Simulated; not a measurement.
**Vibrations at H_i in LaNbO4 (I4_1/a)**

Which modes are local to H_i in LaNbO4 (I4_1/a), and how do they shift with mass?

Calculated with an electronic-structure code; plane-wave PAW DFT, LDA; finite-displacement force constants among the atoms nearest to a defect, the others at rest.

## Step 1: Set-up

The cell holds 49 atoms: 8 La, 8 Nb, 32 O and 1 H. Its edges and angles: a = 7.533 Å, b = 7.533 Å, c = 11.315 Å, α = 90.0°, β = 90.0°, γ = 90.0°. It derives from LaNbO4 (space group I4_1/a). Nearest the centre at fractional (0.000, 1.000, 0.285): H49 at 0.91 Å, O27 at 1.74 Å, O22 at 1.88 Å, O17 at 2.11 Å, O32 at 2.21 Å, O35 at 2.33 Å, O46 at 2.36 Å, Nb9 at 2.51 Å. The cell carries charge +1.

The cell's shortest repeat is 7.5 Å.

## Step 2: Vibrational modes, charge +1

Displacing only the atoms next to the defect is far cheaper than the whole cell and serves for modes that stay there; each atom costs up to six self-consistent solves.

The 7 atoms nearest to the defect's light atom are displaced in turn, the others stay at rest.

phon.qp1/input.yaml

```yaml
crystal:
  lattice:
    - [5.3268258, 5.3268258, 0.0]
    - [-5.3268258, 5.3268258, 0.0]
    - [0.0, 0.0, 11.31488609]
  atoms:
    - { symbol: La, position: [0.00437809947, -0.00055889767, -0.0073089693] }
    - { symbol: La, position: [0.00475969421, 0.49668321901, 0.50414611518] }
    - { symbol: La, position: [0.49651022535, -0.0062028489, 0.5021258588] }
    - { symbol: La, position: [0.49968891227, 0.50408445904, -0.00202573787] }
    - { symbol: La, position: [0.25438732503, 0.25458542545, 0.24933811682] }
    - { symbol: La, position: [0.25157251823, 0.7462952722, 0.74990105552] }
    - { symbol: La, position: [0.75165271843, 0.24874528321, 0.75051789256] }
    - { symbol: La, position: [0.7432642723, 0.74795936062, 0.25235342955] }
    - { symbol: Nb, position: [1.679575e-05, -0.00540516366, 0.50696307739] }
    - { symbol: Nb, position: [0.00051262419, 0.50374186791, -0.00440106794] }
    - { symbol: Nb, position: [0.50141343955, 0.00769438551, -0.00907822471] }
    - { symbol: Nb, position: [0.5033626796, 0.49058683797, 0.50530249877] }
    - { symbol: Nb, position: [0.25419985466, 0.24526636521, 0.74966010034] }
    - { symbol: Nb, position: [0.24329053009, 0.75363739814, 0.25335818087] }
    - { symbol: Nb, position: [0.74649636511, 0.27934930871, 0.26819598616] }
    - { symbol: Nb, position: [0.75149784579, 0.74403418082, 0.74769841591] }
    - { symbol: O, position: [0.19920361, 0.03198890726, 0.4143934424] }
    - { symbol: O, position: [0.21099166014, 0.54149416895, 0.912631763] }
    - { symbol: O, position: [0.7177868856, 0.04673643557, 0.91741750925] }
    - { symbol: O, position: [0.70234306628, 0.50075390998, 0.40017811834] }
    - { symbol: O, position: [0.21929563068, 0.45192295132, 0.66337655276] }
    - { symbol: O, position: [0.18118471667, 0.96263232406, 0.17365101286] }
    - { symbol: O, position: [0.70860569754, 0.45778861191, 0.16235000979] }
    - { symbol: O, position: [0.71292961064, 0.95235168785, 0.66567197531] }
    - { symbol: O, position: [0.28031554881, 0.03936644557, 0.66132605857] }
    - { symbol: O, position: [0.29651817871, 0.55341674399, 0.16555188467] }
    - { symbol: O, position: [0.82900740621, 0.05366762001, 0.18764265614] }
    - { symbol: O, position: [0.77567236694, 0.53974589856, 0.65487976247] }
    - { symbol: O, position: [0.30190696435, 0.45755197502, 0.41690854625] }
    - { symbol: O, position: [0.28913234693, 0.95872696684, 0.91238357872] }
    - { symbol: O, position: [0.79206310482, 0.46288992494, 0.91051988457] }
    - { symbol: O, position: [0.79613139795, 0.94933173487, 0.42073230213] }
    - { symbol: O, position: [0.45599541792, 0.27233263777, 0.84395592509] }
    - { symbol: O, position: [0.45336851919, 0.79111839357, 0.3364137775] }
    - { symbol: O, position: [0.96637915585, 0.29619751647, 0.33803900708] }
    - { symbol: O, position: [0.95537810325, 0.7781968914, 0.83694324912] }
    - { symbol: O, position: [0.46851219918, 0.20049249283, 0.08932278512] }
    - { symbol: O, position: [0.46661373215, 0.7006157901, 0.58595723143] }
    - { symbol: O, position: [0.95813946758, 0.20540202985, 0.58733314213] }
    - { symbol: O, position: [0.95875142911, 0.70362337373, 0.08743654971] }
    - { symbol: O, position: [0.04646055121, 0.30133240563, 0.08208833215] }
    - { symbol: O, position: [0.03642680274, 0.7858714374, 0.59203244742] }
    - { symbol: O, position: [0.53086594104, 0.28502662277, 0.59252890832] }
    - { symbol: O, position: [0.54505383112, 0.81305373099, 0.08639669334] }
    - { symbol: O, position: [0.04723672517, 0.21485313542, 0.83458011204] }
    - { symbol: O, position: [0.04074599669, 0.70043369472, 0.33786030854] }
    - { symbol: O, position: [0.54082766758, 0.19926331448, 0.33730293403] }
    - { symbol: O, position: [0.54756473043, 0.71833210345, 0.83847121033] }
    - { symbol: H, position: [-0.04586858913, 0.03329456508, 0.21421243218] }
  host:
    repeats: [1, 1, 1]
    atoms:
      - { symbol: La, position: [0.0, 0.0, 0.0] }
      - { symbol: La, position: [0.0, 0.5, 0.5] }
      # ... 46 more atoms of the perfect host
total_charge: 1
basis:
  ecutwfc: 420
  xc_grid: 2
hamiltonian:
  xc: lda
kpoints:
  mp_grid: { grid: [1, 1, 1] }
scf:
  occupations: { method: fermi_dirac, width: 0.01 }
  max_iter: 80
output: {}
checkpoint:
  read: "../qp1.relax_smeared.run"
  write: "../phon.qp1.run"
  compress: false
  write_wavefunctions: false
  write_every: 100000
phonons:
  supercell: [1, 1, 1]
  displaced_sites: [0, 14, 21, 26, 34, 40, 48]
```

Command:

```console
$ dft run input.yaml --threads 4 --pin off --max-ram 7536MiB --backend cpu --events-out ev --progress --plain --runs-dir out
```

Numbers of over 12 decimals in the logs are rounded to 6 here.

Output:

```text
[... repeated set-up lines and file paths are left out, and long positions are rounded to six places ...]
Engine: dft, x86_64-unknown-linux-gnu
Pseudopotentials: kind: paw
Pseudopotential: La, paw, valence charge 11, recommended cutoff 420 eV (normal), La.paw
Pseudopotential: Nb, paw, valence charge 13, recommended cutoff 420 eV (normal), Nb.paw
Pseudopotential: O, paw, valence charge 6, recommended cutoff 420 eV (normal), O.paw
Pseudopotential: H, paw, valence charge 1, recommended cutoff 420 eV (normal), H.paw
Functional definition: SPW92
  exchange = slater_x
  correlation = pw_c
Crystal: 49 atoms, lattice volume = 642.121 Å³
Basis set: ecut = 420 eV, 12541 PW (Γ), exchange–correlation on 108×108×160 points (8 copies of the dense FFT grid, shifted against one another)
Bands: 241, of which v1, the nominal top of the filled ones, is band 192 counted from 1 (191 counted from 0)
Symmetry: 1 space group operations
k-points: 1
Non-local potential: La, projectors of the file, l = 0: 3, l = 1: 2, l = 2: 2, l = 3: 3
Non-local potential: Nb, projectors of the file, l = 0: 3, l = 1: 2, l = 2: 2, l = 3: 1
Non-local potential: O, projectors of the file, l = 0: 2, l = 1: 2, l = 2: 1
Non-local potential: H, projectors of the file, l = 0: 2, l = 1: 1
PAW form: soft (Blöchl's): semilocal exchange-correlation on the pseudo side does not see the compensation charge
PAW frozen core: La, regenerated for the run's functional, and the local potential with it (the file was generated under x = pbe(κ = 0.804, μ = 0.219515), c = pbe(β = 0.066725))
PAW frozen core: Nb, regenerated for the run's functional, and the local potential with it (the file was generated under x = pbe(κ = 0.804, μ = 0.219515), c = pbe(β = 0.066725))
PAW frozen core: O, regenerated for the run's functional, and the local potential with it (the file was generated under x = pbe(κ = 0.804, μ = 0.219515), c = pbe(β = 0.066725))
PAW one-centre angular grid: La, 590 points (default); XC on 64 Gauss nodes
PAW one-centre angular grid: Nb, 590 points (default); XC on 64 Gauss nodes
PAW one-centre angular grid: O, 110 points (default); XC on 64 Gauss nodes
PAW one-centre angular grid: H, 110 points (default); XC on 64 Gauss nodes
Initial density: read from a saved state, or passed on in memory by an earlier SCF of this step, an earlier step, the calling program or the single point that the run made first
Stability of the state it starts from, as read at its close in the unpolarized treatment: not read negative (Ritz values of 1 − χ₀K, real part plus size of imaginary part, from 1.1 to 1.6, by its mixing steps under no symmetry)
Initial wavefunctions: those read from a saved state, or passed on in memory by an earlier step or the calling program
Functional: x = slater, c = lda
iter 1 solved again at ethr=4.10e-12 eV; its pass at ethr=3.10e-3 eV (dr2=1.58e-8 eV) is discarded
SCF iter   1: F=—  HF=-102016.671015 eV  |F-HF|=—  |Δ(HF+E_count)|=         —  Δρ=1.56e-6  dr2=1.56e-8  ethr=4.10e-12  ⟨swp⟩=4.0  Hψ=681  notcnv=0
preconditioner: auto → Resta (q_TF=auto, 2.504 Å⁻¹)  ε∞=5.6  [insulator: Δε(μ)=3.760 eV  Ē_g=11.863 eV  σ=0.010 eV  W_gap=1.00  n_scr=172 (ndim 8)  ℏωp=25.5 eV  f_vac=0.021  D(μ)=0.00/eV (n_scr^D=0)  ε∞_Penn≈5.6]
SCF iter   2: F=—  HF=-102016.671015 eV  |F-HF|=—  |Δ(HF+E_count)|=  5.68e-10  Δρ=8.50e-7  dr2=5.23e-9  ethr=4.07e-12  ⟨swp⟩=2.0  Hψ=393  notcnv=0
SCF iter   3: F=—  HF=-102016.671015 eV  |F-HF|=—  |Δ(HF+E_count)|=  2.18e-10  Δρ=5.01e-7  dr2=2.13e-9  ethr=1.36e-12  ⟨swp⟩=2.0  Hψ=329  notcnv=0
SCF iter   4: F=—  HF=-102016.671015 eV  |F-HF|=—  |Δ(HF+E_count)|=  7.28e-11  Δρ=2.17e-7  dr2=2.66e-10  ethr=1.00e-12  ⟨swp⟩=2.0  Hψ=390  notcnv=0
SCF iter   5: F=-102016.671015 eV  HF=-102016.671015 eV  |F-HF|=0.00e0  |Δ(HF+E_count)|=  5.82e-11  Δρ=6.69e-8  dr2=2.06e-11  ethr=1.00e-12  ⟨swp⟩=4.0  Hψ=1014  notcnv=0
[...]
SCF 9 converged in 4 iterations: F = -102016.670967 eV  dr2 = 2.90e-12
[...]
SCF 10 converged in 9 iterations: F = -102016.670988 eV  dr2 = 2.30e-12
[...]
SCF 11 converged in 4 iterations: F = -102016.670977 eV  dr2 = 2.02e-12
[...]
SCF 12 converged in 9 iterations: F = -102016.670975 eV  dr2 = 2.86e-12
[...]
SCF 13 converged in 4 iterations: F = -102016.670980 eV  dr2 = 1.49e-12
[...]
SCF 14 converged in 10 iterations: F = -102016.670974 eV  dr2 = 1.72e-12
[...]
SCF 39 converged in 4 iterations: F = -102016.670964 eV  dr2 = 3.51e-12
[...]
SCF 40 converged in 10 iterations: F = -102016.670975 eV  dr2 = 5.73e-13
[...]
SCF 41 converged in 4 iterations: F = -102016.670957 eV  dr2 = 3.68e-12
[...]
SCF 42 converged in 9 iterations: F = -102016.670992 eV  dr2 = 4.93e-12
[...]
SCF 43 converged in 4 iterations: F = -102016.670968 eV  dr2 = 2.01e-12
SCF converged after 5 iterations
Free energy (F): -102016.671015 eV
Harris-Foulkes:  -102016.671015 eV  (|F-HF|=0.00e0)
Internal energy: -102016.671015 eV  (E = F + TS)
E sigma→0 (E₀):  -102016.671015 eV
Fermi energy:    10.889551 eV
--- Per-component energies (eV) ---
  E_band       = -1325.804866
  E_kinetic    = 10312.101206
  E_local      = -21068.589171  (includes V_loc(G=0)·N_el)
  E_nonlocal   = 3363.835084
  E_hartree    = 7276.145144
  E_xc         = -4837.973216
  E_vxc        = -5883.600040  (∫ρ·V_xc dr)
  E_paw        = -70378.739368  (= ΣΔE_a)
  E_vpaw       = -2601.921324  (= ΣTr[D̂ρ^β])
  E_aug_tail   = 0.079047  (compensation charges beyond the density's cutoff)
  E_ewald      = -26692.618515
  E_core_change = 9.088773  (= ΣΔE_core)
  E_smearing   = -0.000000  (= −TS)
  E_closure    = -0.000000  (closes the sum)
  E_deformation_potential = 19.481850  (in the stress; not in F)
  Σ components = -102016.671015   (vs F -102016.671015, Δ=0.00e0)
--- Forces (eV/Å), atoms counted from 1 ---
  atom   1  La     0.00036569     0.00050810     0.00026625
  atom   2  La    -0.00067274    -0.00072350    -0.00142388
  [... 5 atoms left out ...]
  atom   8  La     0.00060696    -0.00186253    -0.00156179
  atom   9  Nb     0.00168822     0.00027411    -0.00064318
  [... 4 atoms left out ...]
  atom  14  Nb    -0.00126851     0.00049102    -0.00016235
  [... 2 atoms left out ...]
  atom  17  O      0.00053627    -0.00028891     0.00093065
  [... 4 atoms left out ...]
  atom  22  O      0.00305111     0.00068328     0.00060715
  [... 4 atoms left out ...]
  atom  27  O      0.00001981    -0.00522977     0.00079212
  [... 4 atoms left out ...]
  atom  32  O      0.00087018    -0.00097567     0.00062854
  [... 2 atoms left out ...]
  atom  35  O      0.00174658     0.00343367     0.00471902
  [... 10 atoms left out ...]
  atom  46  O      0.00010146     0.00082591    -0.00059449
  [... 2 atoms left out ...]
  atom  49  H      0.00091278    -0.00001944     0.00023542
  max |Σ_I F_I| component: 9.34e-7 eV/Å
--- Band table (eV) ---
  k-point 0: bands = ["-45.0855", "-44.8420", "-44.6864", "-44.6790", [... 233 left out ...] "14.8416", "14.8570", "14.8721", "14.8943"]
--- Phonons: 42 displaced members + reference (amplitude 0.0025 Å, Σ member SCF iterations 287) ---
  symmetry images taken by strict's conditions (phonons.symmetry_images: auto; settled by no image being taken that strict refuses)
  force constants formed among 7 of 49 sites (La 0, Nb 14, O 21, O 26, O 34, O 40, H 48); the other 42 at rest. The modes move the named sites alone.
  the frequencies, the zero-point energy and the sums are of the block with the acoustic sum rule laid on its rows. Row sums over every site: 2.0e-4 eV/Å² at the most
  transpose residual: 2.8e-4 eV/Å²
  largest component of a force at the reference: 5.2e-3 eV/Å on a named site, 4.1e-3 eV/Å on a site at rest
  frequencies among the named sites at Γ of the cell (cm⁻¹): 131.04 142.18 162.98 169.64 209.19 225.09 236.26 249.34 310.55 329.44 352.69 384.28 397.57 412.57 514.65 626.21 681.70 737.85 860.46 980.72 3188.18
  unstable modes among the named sites: 0
  frequencies as built, with no sum rule (cm⁻¹): 131.04 142.18 162.98 169.64 209.19 225.09 236.26 249.34 310.55 329.44 352.69 384.28 397.58 412.57 514.66 626.21 681.70 737.85 860.47 980.74 3188.18
  zero-point energy: 0.700672 eV/cell   skipped modes (ω ≤ 0): 0
  not written: the harmonic force-constant file, the file of eigenvectors (these modes' are written with the force constants), the density of states and the dispersion, which are of every site
```

Wall time 62 s (4 threads of Intel Xeon 6975P-C (Granite Rapids), shared host); peak memory 1 GiB; 3.7 min of CPU time.

Frequencies (cm⁻¹): 131, 142, 163, 170, 209, 225, 236, 249, 311, 329, 353, 384, 398, 413, 515, 626, 682, 738, 860, 981, 3188.

The highest modes, neighbours within 0.3 cm⁻¹ together, with the atoms that hold the largest share of the mass-weighted motion:

| mode (cm⁻¹) | modes | mostly on | share |
| --- | --- | --- | --- |
| 3188 | 1 | H49 | 0.94 |
| 981 | 1 | H49 | 0.95 |
| 860 | 1 | H49 | 0.89 |
| 738 | 1 | O35 | 0.86 |
| 682 | 1 | O41 | 0.84 |
| 626 | 1 | O22 | 0.83 |
| 515 | 1 | O27 | 0.83 |
| 413 | 1 | O35 | 0.76 |
| 398 | 1 | 4 O atoms | 0.91 |
| 384 | 1 | Nb15 | 0.75 |
| 353 | 1 | 4 O atoms | 0.94 |
| 329 | 1 | 3 O atoms | 0.64 |

Displacements in the mode at 3188 cm⁻¹, the longest set to 1:

| atom | x | y | z |
| --- | --- | --- | --- |
| H49 | -0.75 | -0.57 | -0.34 |
| O27 | 0.05 | 0.04 | 0.02 |

The same force constants with one atom's mass changed (harmonic; one of equivalent atoms and modes; a selection: the three modes with most weight on each atom were tried, and rows pass where the shift fits the atom's share). 0.113 u is the muon, whose zero-point motion makes the harmonic value poor.

| atom | mass (u) | new mass (u) | mode (cm⁻¹) | with the new mass (cm⁻¹) | old over new |
| --- | --- | --- | --- | --- | --- |
| H49 | 1.008 | 0.113 | 3188 | 9253 | 0.345 |
| H49 | 1.008 | 0.113 | 981 | 2876 | 0.341 |
| H49 | 1.008 | 2.014 | 3188 | 2322 | 1.373 |
| H49 | 1.008 | 2.014 | 981 | 721 | 1.361 |
| H49 | 1.008 | 3.016 | 3188 | 1951 | 1.634 |
| H49 | 1.008 | 3.016 | 981 | 606 | 1.619 |
| O22 | 15.999 | 17.999 | 626 | 595 | 1.052 |
| O27 | 15.999 | 17.999 | 515 | 490 | 1.050 |
| O22 | 15.999 | 17.999 | 398 | 388 | 1.024 |
| O27 | 15.999 | 17.999 | 353 | 346 | 1.018 |
| O27 | 15.999 | 17.999 | 311 | 301 | 1.032 |
| O22 | 15.999 | 17.999 | 236 | 232 | 1.017 |

## Step 3: Results

* atoms displaced: 7
* highest modes: 3188, 981, 860, 738 cm⁻¹
* highest mode lies on: H49, share 0.94

In words: The highest mode among the displaced atoms lies at 3188 cm⁻¹, with a share of 0.94 on H49. More than 3 % above the host's highest zone-centre mode (826 cm⁻¹, from a linear-response run of the host's unit cell, which may be at another functional or a lower cutoff, so it is good to some per cent) lie 3188 cm⁻¹ (H49), 981 cm⁻¹ (H49), 860 cm⁻¹ (H49). A mode above the host's spectrum can't spread into the crystal, and holding atoms can only lower the highest mode, so that one is local unless the host has higher modes off the zone centre. In the relaxed cell the nearest neighbours of H49 are O27 at 1.00 Å, O22 at 1.85 Å and O35 at 2.43 Å. Deuterium moves the 3188 cm⁻¹ mode to 2322 cm⁻¹, a ratio of 1.373 against √2 = 1.414 for a hydrogen on a fixed wall. These values are harmonic: anharmonicity lowers a free stretch of hydrogen by some per cent, and for hydrogen in a short hydrogen bond or a bridge it is much larger. Limits: harmonic modes at zero temperature, the far atoms held, one cell of 49 atoms sampled at the zone centre, and LDA's own bond lengths, which move frequencies by a few per cent.

[Logs are printed without paths, hosts, clocks, repeated set-up lines and the standing remarks that a program may print on its own settings, such as how far it seeks lower states.]

[Hosts, paths, dates, database ids (printed as entryN), source tags and the programs' standing remarks are cut or masked in the printed files.]

[For some hosts the program warned that the k-mesh of the response run may be too coarse for force constants and the static dielectric constant; such warnings are not shown here.]
